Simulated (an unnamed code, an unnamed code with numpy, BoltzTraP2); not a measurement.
## AgRhO2: Seebeck coefficient, 300 K against p-type doping, fitted and tested on a withheld row

System: AgRhO2, 1 Ag, 1 Rh and 2 O in the cell, space group R-3m. Cell as run: a = 6.358, b = 6.358, c = 6.358 Å, angles 27.5, 27.5, 27.5°, 4 atoms. From the study “AgRhO2: band edges, effective masses and transport”.

Method: DFT LDA, scalar-relativistic, plane waves, PAW (unnamed code). Settings shared by all rows: cutoff 420 eV. Semilocal functionals usually give gaps that are too small, and light masses that are too light along with them. Spin–orbit coupling is left out, which can shift and split bands of the heavier elements.

Boltzmann transport in rigid bands with a constant relaxation time, without phonon drag. Mean of the diagonal.

Results; the value marked ? is withheld:

```tsv
p-type doping (cm⁻³)	Seebeck coefficient, 300 K (μV/K)
1.000e17	471.5
1.000e18	715.2
3.000e18	627.0
1.000e19	?
3.000e19	429.9
1.000e20	327.3
3.000e20	236.3
1.000e21	148.4
```

What Seebeck coefficient, 300 K should the row at p-type doping = 1.000e19 cm⁻³ hold? Fit a suitable law to the other rows.

**Law.** For a non-degenerate semiconductor the Seebeck coefficient moves by (k/e) ln 10 = 198 μV/K for each decade of carriers, a straight line in log10 n. Only rows with |S| over 200 μV/K (a picked bound, near the onset of degeneracy) and past any maximum of |S| are used. In symbols, S = c0 + c1 log10 n, with Seebeck coefficient, 300 K in μV/K.

**Fit.** Least squares on 4 rows: the means are 19.6077 for log10 n and 405.125 for the value; the sums about the means are Sxx = 2.20515 and Sxy = -431.402. So c1 = Sxy/Sxx = -195.634 and c0 = 405.125 − c1 × 19.6077 = 4241.07.

```tsv
p-type doping (cm⁻³)	log10 n	computed	fit	computed − fit
3.000e18	18.477	627.0	626.34	0.66
3.000e19	19.477	429.9	430.71	-0.81
1.000e20	20	327.3	328.39	-1.09
3.000e20	20.477	236.3	235.07	1.23
```

The slope is -196 μV/K a decade, 99 % of the non-degenerate 198.

**Prediction.** At p-type doping = 1.000e19 cm⁻³, log10 n = 19, so the law predicts 524.02 μV/K. The computed value is 524.1 μV/K, 0.08 above the prediction (under 0.1 % of it). The row lies between fitted rows, so this is an interpolation. The miss is smaller than the rms residual of the fit, 0.97.

Wall times in the study that this comes from, which may hold more runs than are used here (unnamed code, LDA, AgRhO2, 4 atoms, cutoff 420 eV), all on 2 threads of Intel Xeon Platinum 8375C at 2.90GHz (Ice Lake), shared host:

| run | k-mesh | dense mesh | runs | wall time |
| --- | --- | --- | --- | --- |
| SCF | 6×6×6 | – | 1 | 1.1 s |
| cell relaxation | 9×9×9 | – | 1 | 18 s |
| cell relaxation | 15×15×15 | – | 2 | 32 to 51 s each |
| SCF, dense-mesh levels and bands, from a saved state | 15×15×15 | 18×18×18 | 1 | 19 s |
| SCF and states at listed k-points, from a saved state | 15×15×15 | – | 3 | 8.4 to 9.3 s each |

[Launcher and loader lines and one remark on files are left out of these logs.]

[Logs are printed without paths, hosts, clocks, repeated set-up lines and the standing remarks that a program may print on its own settings, such as how far it seeks lower states.]

[Hosts, paths, dates, database ids (printed as entryN), source tags and the programs' standing remarks are cut or masked in the printed files.]
